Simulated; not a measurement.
# LaCr2Si2C: which magnetic order is lowest

Wanted: the moments of LaCr2Si2C and the energy of each order that was tried.

Main program and level: unnamed code; PBEsol; plane-wave spin-polarised DFT, collinear, default PAW files, self-consistent single point.

### 1. The structure

The structure is tetragonal, space group P4/mmm (No. 123). The conventional cell has a = 4.063 Å, b = 4.063 Å, c = 5.430 Å, α = 90.00°, β = 90.00°, γ = 90.00°. Nearest to La lie 2 C at 2.71 Å and 8 Si at 3.12 Å. Nearest to Cr lie 2 C at 2.03 Å and 4 Si at 2.52 Å. Si has 2 Si at 2.44 to 2.99 Å and 4 Cr at 2.52 Å and 4 La at 3.12 Å nearest. Nearest to C lie 4 Cr at 2.03 Å and 2 La at 2.71 Å. Farther neighbours are not listed.

As a file:

```cif
data_structure
_symmetry_space_group_name_H-M 'P 1'
_symmetry_Int_Tables_number 1
_cell_length_a 4.0630
_cell_length_b 4.0630
_cell_length_c 5.4300
_cell_angle_alpha 90.000
_cell_angle_beta 90.000
_cell_angle_gamma 90.000
_cell_volume 89.64
loop_
_atom_site_label
_atom_site_type_symbol
_atom_site_fract_x
_atom_site_fract_y
_atom_site_fract_z
_atom_site_occupancy
La1 La 0.00000 0.00000 0.00000 1
Cr2 Cr 0.00000 0.50000 0.50000 1
Cr3 Cr 0.50000 0.00000 0.50000 1
Si4 Si 0.50000 0.50000 0.77530 1
Si5 Si 0.50000 0.50000 0.22470 1
C6 C 0.00000 0.00000 0.50000 1
```

### 2. Run 1 (ferro ++)

The first start has every moment pointing the same way.

The input, input.yaml:

```yaml
crystal:
  lattice:
    - [4.063, 0.0, 0.0]
    - [0.0, 4.063, 0.0]
    - [0.0, 0.0, 5.43]
  atoms:
    - { symbol: La, position: [0.0, 0.0, 0.0] }
    - { symbol: Cr, position: [0.0, 0.5, 0.5], spin: 2.5 }
    - { symbol: Cr, position: [0.5, 0.0, 0.5], spin: 2.5 }
    - { symbol: Si, position: [0.5, 0.5, 0.77530299] }
    - { symbol: Si, position: [0.5, 0.5, 0.22469701] }
    - { symbol: C, position: [0.0, 0.0, 0.5] }
magnetization:
  spin_polarized: true
kpoints:
  mp_grid: { grid: [12, 12, 8] }
hamiltonian:
  xc: pbesol
scf:
  occupations: { method: fermi_dirac, width: 0.1 }
checkpoint:
  write: ground.run
  compress: false
  write_wavefunctions: false
  write_every: 100000
```

On the command line:

```
$ dft run input.yaml --threads 8 --pin off --max-ram 15360MiB --backend cpu --events-out ev --progress --plain --runs-dir out
```

Numbers of over 12 decimals in the logs are rounded to 6 here.

What it wrote:

```text
Engine: dft, aarch64-unknown-linux-gnu
Pseudopotentials: kind: paw
Pseudopotential: La, paw, valence charge 11, recommended cutoff 420 eV (normal), La.paw
Pseudopotential: Cr, paw, valence charge 14, recommended cutoff 420 eV (normal), Cr.paw
Pseudopotential: Si, paw, valence charge 4, recommended cutoff 420 eV (normal), Si.paw
Pseudopotential: C, paw, valence charge 4, recommended cutoff 420 eV (normal), C.paw
Functional definition: PBEsol
  exchange = pbesol_x
  correlation = pbesol_c
Crystal: 6 atoms, lattice volume = 89.638 Å³
Basis set: ecut = 420 eV, 1787 PW (Γ)
Bands: 34, of which v1, the nominal top of the filled ones, is band 26 counted from 1 (25 counted from 0)
Symmetry: 16 space group operations
Space group: P4/mmm (ITA 123), of the structure as read, at distance tolerance 4.5e-5 Å
Magnetic group: BNS 123.339 (UNI 999), of the structure as read, at distance tolerance 4.5e-5 Å
k-points: 140 of 1152
Non-local potential: La, projectors of the file, l = 0: 3, l = 1: 2, l = 2: 2, l = 3: 3
Non-local potential: Cr, projectors of the file, l = 0: 3, l = 1: 2, l = 2: 3, l = 3: 1
Non-local potential: Si, projectors of the file, l = 0: 2, l = 1: 2, l = 2: 2
Non-local potential: C, projectors of the file, l = 0: 2, l = 1: 2, l = 2: 1
PAW form: soft (Blöchl's): semilocal exchange-correlation on the pseudo side does not see the compensation charge
PAW frozen core: La, regenerated for the run's functional, and the local potential with it (the file was generated under x = pbe(κ = 0.804, μ = 0.219515), c = pbe(β = 0.066725))
PAW frozen core: Cr, regenerated for the run's functional, and the local potential with it (the file was generated under x = pbe(κ = 0.804, μ = 0.219515), c = pbe(β = 0.066725))
PAW frozen core: Si, regenerated for the run's functional, and the local potential with it (the file was generated under x = pbe(κ = 0.804, μ = 0.219515), c = pbe(β = 0.066725))
PAW frozen core: C, regenerated for the run's functional, and the local potential with it (the file was generated under x = pbe(κ = 0.804, μ = 0.219515), c = pbe(β = 0.066725))
PAW one-centre angular grid: La, 590 points (default); XC on 64 Gauss nodes
PAW one-centre angular grid: Cr, 590 points (default); XC on 64 Gauss nodes
PAW one-centre angular grid: Si, 110 points (default); XC on 64 Gauss nodes
PAW one-centre angular grid: C, 110 points (default); XC on 64 Gauss nodes
Initial density: superposition of atomic densities (chi_scale 0.1, normalization cell, long waves kept (reshape's long-wave potential 0.03 eV rms))
Starting moments: Σ|m| = 5 μB on 2 of 6 sites
Initial wavefunctions: pseudopotential atomic-orbital guess
Functional: x = pbesol(κ = 0.804, μ = 0.123457), c = pbesol(β = 0.046)
SCF iter   1: F=—  HF=-14351.528857 eV  |F-HF|=—  |Δ(HF+E_count)|=         —  Δρ=2.04e-1 (↑2.04e-1 ↓7.20e-2)  dr2=9.61e1  dr2_m=4.19e0  M=1.762 μB ∫|m|=2.002 μB  β_m=0.30  ethr=3.10e-3  ⟨swp⟩=5.9  Hψ=36652  notcnv=0
Mixer restart at iter 1: flushing history
preconditioner: auto → Kerker (q_TF=auto, 2.484 Å⁻¹)  [metal: Δε(μ)=0.007 eV  Ē_g=8.095 eV  σ=0.100 eV  W_gap=0.02  n_scr=28 (ndim 8)  ℏωp=22.5 eV  f_vac=0.000  D(μ)=2.94/eV (n_scr^D=20)]
spin=Collinear: Kerker preconditioning applied to the charge; magnetization (m = ρ↑ − ρ↓) channel mixes plain (no charge-response kernel on spin).
SCF iter   2: F=—  HF=-14352.960717 eV  |F-HF|=—  |Δ(HF+E_count)|=    1.43e0  Δρ=5.78e-2 (↑5.78e-2 ↓2.70e-2)  dr2=5.73e0  dr2_m=1.10e0  M=1.665 μB ∫|m|=2.149 μB  β_m=0.33  ethr=3.10e-3  ⟨swp⟩=6.8  Hψ=36981  notcnv=0  defer=11
SCF iter   3: F=—  HF=-14351.540639 eV  |F-HF|=—  |Δ(HF+E_count)|=    1.42e0  Δρ=2.45e-2 (↑2.45e-2 ↓2.38e-2)  dr2=1.04e0  dr2_m=3.07e-1  M=1.787 μB ∫|m|=2.231 μB  β_m=0.59  ethr=3.10e-3  ⟨swp⟩=5.3  Hψ=24310  notcnv=0  defer=10
SCF iter   4: F=—  HF=-14351.893712 eV  |F-HF|=—  |Δ(HF+E_count)|=   3.53e-1  Δρ=1.20e-2 (↑5.80e-3 ↓1.20e-2)  dr2=3.59e-1  dr2_m=1.51e-2  M=1.622 μB ∫|m|=2.107 μB  β_m=0.78  ethr=2.04e-3  ⟨swp⟩=5.7  Hψ=25235  notcnv=0  defer=28
SCF iter   5: F=—  HF=-14352.104752 eV  |F-HF|=—  |Δ(HF+E_count)|=   2.11e-1  Δρ=8.65e-3 (↑6.69e-3 ↓8.65e-3)  dr2=3.51e-1  dr2_m=2.02e-3  M=1.585 μB ∫|m|=2.085 μB  β_m=0.89  ethr=7.05e-4  ⟨swp⟩=4.1  Hψ=14553  notcnv=0  defer=16
SCF iter   6: F=—  HF=-14352.151989 eV  |F-HF|=—  |Δ(HF+E_count)|=   4.72e-2  Δρ=2.80e-3 (↑2.75e-3 ↓2.80e-3)  dr2=1.90e-2  dr2_m=4.61e-3  M=1.527 μB ∫|m|=2.017 μB  β_m=0.89  ethr=6.88e-4  ⟨swp⟩=4.5  Hψ=16943  notcnv=0  defer=26
SCF iter   7: F=—  HF=-14352.149371 eV  |F-HF|=—  |Δ(HF+E_count)|=         —  Δρ=1.84e-3 (↑8.51e-4 ↓1.84e-3)  dr2=8.64e-3  dr2_m=8.42e-4  M=1.523 μB ∫|m|=2.012 μB  β_m=0.89  ethr=3.73e-5  ⟨swp⟩=2.9  Hψ=16928  notcnv=0  defer=8
Mixer restart at iter 7: flushing history
SCF iter   8: F=—  HF=-14352.152057 eV  |F-HF|=—  |Δ(HF+E_count)|=   2.69e-3  Δρ=1.48e-3 (↑1.48e-3 ↓5.63e-4)  dr2=1.99e-3  dr2_m=5.49e-4  M=1.492 μB ∫|m|=1.987 μB  β_m=0.94  ethr=1.69e-5  ⟨swp⟩=2.5  Hψ=15514  notcnv=0  defer=10
SCF iter   9: F=—  HF=-14352.151891 eV  |F-HF|=—  |Δ(HF+E_count)|=   1.66e-4  Δρ=9.35e-4 (↑9.35e-4 ↓8.16e-4)  dr2=3.10e-3  dr2_m=4.71e-6  M=1.497 μB ∫|m|=1.989 μB  β_m=0.77  ethr=3.90e-6  ⟨swp⟩=2.2  Hψ=18720  notcnv=0  defer=1
SCF iter  10: F=—  HF=-14352.151219 eV  |F-HF|=—  |Δ(HF+E_count)|=   6.72e-4  Δρ=6.04e-4 (↑6.04e-4 ↓2.62e-4)  dr2=7.86e-4  dr2_m=2.58e-5  M=1.480 μB ∫|m|=1.970 μB  β_m=0.88  ethr=3.90e-6  ⟨swp⟩=2.2  Hψ=16961  notcnv=0
SCF iter  11: F=—  HF=-14352.151474 eV  |F-HF|=—  |Δ(HF+E_count)|=   2.55e-4  Δρ=3.65e-4 (↑3.65e-4 ↓5.09e-5)  dr2=1.62e-4  dr2_m=2.40e-5  M=1.479 μB ∫|m|=1.967 μB  β_m=0.94  ethr=1.54e-6  ⟨swp⟩=2.0  Hψ=11875  notcnv=0
SCF iter  12: F=—  HF=-14352.151473 eV  |F-HF|=—  |Δ(HF+E_count)|=   1.43e-6  Δρ=1.66e-4 (↑1.66e-4 ↓1.93e-5)  dr2=3.61e-5  dr2_m=5.37e-6  M=1.475 μB ∫|m|=1.961 μB  β_m=0.97  ethr=3.18e-7  ⟨swp⟩=1.5  Hψ=10704  notcnv=0
SCF iter  13: F=—  HF=-14352.151474 eV  |F-HF|=—  |Δ(HF+E_count)|=   1.13e-6  Δρ=4.63e-5 (↑4.63e-5 ↓1.45e-5)  dr2=4.31e-6  dr2_m=2.38e-7  M=1.472 μB ∫|m|=1.956 μB  β_m=0.99  ethr=7.09e-8  ⟨swp⟩=1.7  Hψ=11579  notcnv=0
SCF iter  14: F=—  HF=-14352.151474 eV  |F-HF|=—  |Δ(HF+E_count)|=   1.76e-7  Δρ=3.34e-6 (↑3.34e-6 ↓3.12e-6)  dr2=4.63e-8  dr2_m=1.08e-9  M=1.472 μB ∫|m|=1.955 μB  β_m=0.99  ethr=8.45e-9  ⟨swp⟩=2.0  Hψ=12219  notcnv=0
SCF iter  15: F=-14352.151474 eV  HF=-14352.151474 eV  |F-HF|=5.34e-9  |Δ(HF+E_count)|=   2.20e-9  Δρ=1.22e-6 (↑1.22e-6 ↓1.09e-6)  dr2=5.91e-9  dr2_m=3.19e-11  M=1.472 μB ∫|m|=1.955 μB  ethr=9.08e-11  ⟨swp⟩=1.2  Hψ=24086  notcnv=0
SCF 1 converged in 15 iterations: F = -14352.151474 eV  dr2 = 5.91e-9
  greatest PAW one-centre occupation: 1.000 electrons in one spin orbital (limit 2), on the Cr atom at site 1 (counted from 0), in its partial waves of l = 0
SCF converged after 15 iterations
Magnetization: 1.4716 μB (26.2358 up, 24.7642 down)
Absolute magnetization: 1.9559 μB (∫|ρ↑−ρ↓|, with the PAW one-centre terms)
Spin contamination: 0.0817 ħ² per cell (⟨S²⟩ above its minimum at these occupations)
Per-site moments (μB) at R_I (Å): [(-0.014137, 1.119937), (0.698176, 0.83799375), (0.698176, 0.83799375), (-0.028052, 1.006586), (-0.028052, 1.006586), (-0.094750, 0.83799375)]
Free energy (F): -14352.151474 eV
Harris-Foulkes:  -14352.151474 eV  (|F-HF|=5.34e-9)
Internal energy: -14351.999478 eV  (E = F + TS)
E sigma→0 (E₀):  -14352.075476 eV
Entropy (-TS):   -0.151996 eV (-25.333 meV/atom)
Fermi energy:    13.440453 eV
--- Per-component energies (eV) ---
  E_band       = -376.139429
  E_kinetic    = 1047.873043
  E_local      = -4395.848591  (includes V_loc(G=0)·N_el)
  E_nonlocal   = 335.396993
  E_hartree    = 1924.239841
  E_xc         = -575.296860
  E_vxc        = -658.889114  (∫ρ·V_xc dr)
  E_paw        = -8755.493209  (= ΣΔE_a)
  E_vpaw       = -553.157690  (= ΣTr[D̂ρ^β])
  E_aug_tail   = 0.000608  (compensation charges beyond the density's cutoff)
  E_ewald      = -3933.445033
  E_core_change = 0.573730  (= ΣΔE_core)
  E_smearing   = -0.151996  (= −TS)
  E_closure    = 0.000000  (closes the sum)
  Σ components = -14352.151474   (vs F -14352.151474, Δ=0.00e0)
```

Run time: 13 s. Hardware: 8 threads of Arm Neoverse V2, shared host; peak memory 1 GiB; 94 s of CPU time.

Reading the cycles: dr2 is the Hartree energy of the density residual (eV), the measure of convergence; HF is the Harris–Foulkes estimate of the energy, which meets the free energy F at convergence.

Site moment by atom:

| atom | site moment (μB) |
| --- | --- |
| La1 | -0.014 |
| Cr2 | 0.698 |
| Cr3 | 0.698 |
| Si4 | -0.028 |
| Si5 | -0.028 |
| C6 | -0.095 |

The run ends ferromagnetic, with moments up to 0.698 μB.

### 3. Order 2, typed as antiferro +−

Opposed moments come next; the k mesh has the same density, so that energies compare.

Edit input.yaml of step 2 so:

```diff
@@ -8,3 +8,3 @@
     - { symbol: Cr, position: [0.0, 0.5, 0.5], spin: 2.5 }
-    - { symbol: Cr, position: [0.5, 0.0, 0.5], spin: 2.5 }
+    - { symbol: Cr, position: [0.5, 0.0, 0.5], spin: -2.5 }
     - { symbol: Si, position: [0.5, 0.5, 0.77530299] }
```

What it wrote:

```text
[...]
Crystal: 6 atoms, lattice volume = 89.638 Å³
Basis set: ecut = 420 eV, 1787 PW (Γ)
Bands: 34, of which v1, the nominal top of the filled ones, is band 26 counted from 1 (25 counted from 0)
Symmetry: 8 space group operations
[...]
k-points: 245 of 1152
[...]
Starting moments: Σ|m| = 5 μB on 2 of 6 sites
Starting magnetic order: altermagnet, d-wave, planar spin-momentum locking; spin-degenerate planes through Γ normal to [1 -1 0], [1 1 0] of the run's lattice
[...]
SCF iter   1: F=—  HF=-14351.727881 eV  |F-HF|=—  |Δ(HF+E_count)|=         —  Δρ=1.49e-1 (↑1.49e-1 ↓1.49e-1)  dr2=9.50e1  dr2_m=3.47e0  M=-0.000 μB ∫|m|=2.171 μB  β_m=0.30  ethr=3.10e-3  ⟨swp⟩=5.8  Hψ=64604  notcnv=0
[...]
SCF iter  45: F=-14352.151474 eV  HF=-14352.151474 eV  |F-HF|=2.24e-10  |Δ(HF+E_count)|=  6.00e-11  Δρ=3.98e-7 (↑1.78e-7 ↓3.98e-7)  dr2=2.50e-10  dr2_m=4.87e-11  M=1.472 μB ∫|m|=1.955 μB  ethr=8.12e-12  ⟨swp⟩=1.0  Hψ=45641  notcnv=0
SCF 1 converged in 45 iterations: F = -14352.151474 eV  dr2 = 2.50e-10
[...]
at 2 of the mixer's solves, the last at iteration 23, it left a direction of its history that read negative out of its fit and stepped the other way along it
WARN: the starting moments were not kept: 1 of 2 ended reversed and 1 kept their direction, counting a site from 0.1 of the cell's largest site moment. The largest reversed, site 2 (counted from 0, in the order of the report's site_moments_mub), started with -2.5 μB and closes at +7.0e-1 μB in its sphere. The starting moments cancel, and the net magnetisation is 1.5e0 μB in size, over 0.1 of its absolute magnetisatio [...]
SCF converged after 45 iterations
Magnetization: 1.4716 μB (26.2358 up, 24.7642 down)
Absolute magnetization: 1.9559 μB (∫|ρ↑−ρ↓|, with the PAW one-centre terms)
[...]
Per-site moments (μB) at R_I (Å): [(-0.014137, 1.119937), (0.698156, 0.83799375), (0.698192, 0.83799375), (-0.028052, 1.006586), (-0.028052, 1.006586), (-0.094751, 0.83799375)]
Free energy (F): -14352.151474 eV
[...]
Internal energy: -14351.999479 eV  (E = F + TS)
E sigma→0 (E₀):  -14352.075476 eV
Entropy (-TS):   -0.151995 eV (-25.332 meV/atom)
Fermi energy:    13.440439 eV
[...]
```

It took 79 s on 8 threads; peak memory 1.4 GiB.

Site moment by atom:

| atom | site moment (μB) |
| --- | --- |
| La1 | -0.014 |
| Cr2 | 0.698 |
| Cr3 | 0.698 |
| Si4 | -0.028 |
| Si5 | -0.028 |
| C6 | -0.095 |

The run ends ferromagnetic, with moments up to 0.698 μB; some typed moments turned over.

### 4. Order 3, typed as antiferro q=(1/2,1/2,1/2) +−+−

Wavevectors q are in fractions of the reciprocal vectors of the first cell as typed.

The cell is doubled to 12 atoms to hold this order.

input.yaml, the sections that differ from step 3:

```yaml
crystal:
  lattice:
    - [8.126, 0.0, 0.0]
    - [4.063, 4.063, 0.0]
    - [4.063, 0.0, 5.43]
  atoms:
    - { symbol: La, position: [0.0, 0.0, 0.0] }
    - { symbol: La, position: [0.5, 0.0, 0.0] }
    - { symbol: Cr, position: [0.5, 0.5, 0.5], spin: 2.5 }
    - { symbol: Cr, position: [0.0, 0.5, 0.5], spin: -2.5 }
    - { symbol: Cr, position: [0.0, 0.0, 0.5], spin: 2.5 }
    - { symbol: Cr, position: [0.5, 0.0, 0.5], spin: -2.5 }
    - { symbol: Si, position: [0.612348505, 0.5, 0.77530299] }
    - { symbol: Si, position: [0.112348505, 0.5, 0.77530299] }
    - { symbol: Si, position: [0.887651495, 0.5, 0.22469701] }
    - { symbol: Si, position: [0.387651495, 0.5, 0.22469701] }
    - { symbol: C, position: [0.75, 0.0, 0.5] }
    - { symbol: C, position: [0.25, 0.0, 0.5] }
kpoints:
  mp_grid: { grid: [11, 11, 11] }
# magnetization, hamiltonian, scf, checkpoint: as in step 3
```

What it wrote:

```text
[...]
Crystal: 12 atoms, lattice volume = 179.277 Å³
Basis set: ecut = 420 eV, 3571 PW (Γ)
Bands: 68, of which v1, the nominal top of the filled ones, is band 51 counted from 1 (50 counted from 0)
Symmetry: 8 space group operations
[...]
k-points: 216 of 1331
[...]
Starting moments: Σ|m| = 10 μB on 4 of 12 sites
[...]
Free energy (F): -28704.272004 eV
[...]
Internal energy: -28703.945345 eV  (E = F + TS)
E sigma→0 (E₀):  -28704.108675 eV
Entropy (-TS):   -0.326660 eV (-27.222 meV/atom)
Fermi energy:    13.427547 eV
[...]
[key lines of the parts left out:]
SCF converged after 14 iterations
Magnetization: 0.0000 μB (51.0000 up, 51.0000 down)
```

The job ended after 67 s (8 threads; peak memory 3.3 GiB).

Site moment by atom:

```
atom  site moment (μB)
 La1             0.000
 La2             0.000
 Cr3             0.322
 Cr4            -0.322
 Cr5             0.322
 Cr6            -0.322
 Si7             0.000
 Si8             0.000
 Si9             0.000
Si10             0.000
 C11             0.000
 C12             0.000
```

The run ends antiferromagnetic, with moments up to 0.322 μB, 2.58 meV an atom above the first run in free energy.

(Part 1 of 2 ends here.)

[Logs and program files are shortened in this print: banners, set-up blocks, solver, clock and traceback lines can be left out without a mark of their own.]

[Logs are printed without paths, hosts, clocks, repeated set-up lines and the standing remarks that a program may print on its own settings, such as how far it seeks lower states.]

[Hosts, paths, dates, database ids (printed as entryN), source tags and the programs' standing remarks are cut or masked in the printed files.]

[Where a cell is said to come from a database of computed structures, the database is the Materials Project.]
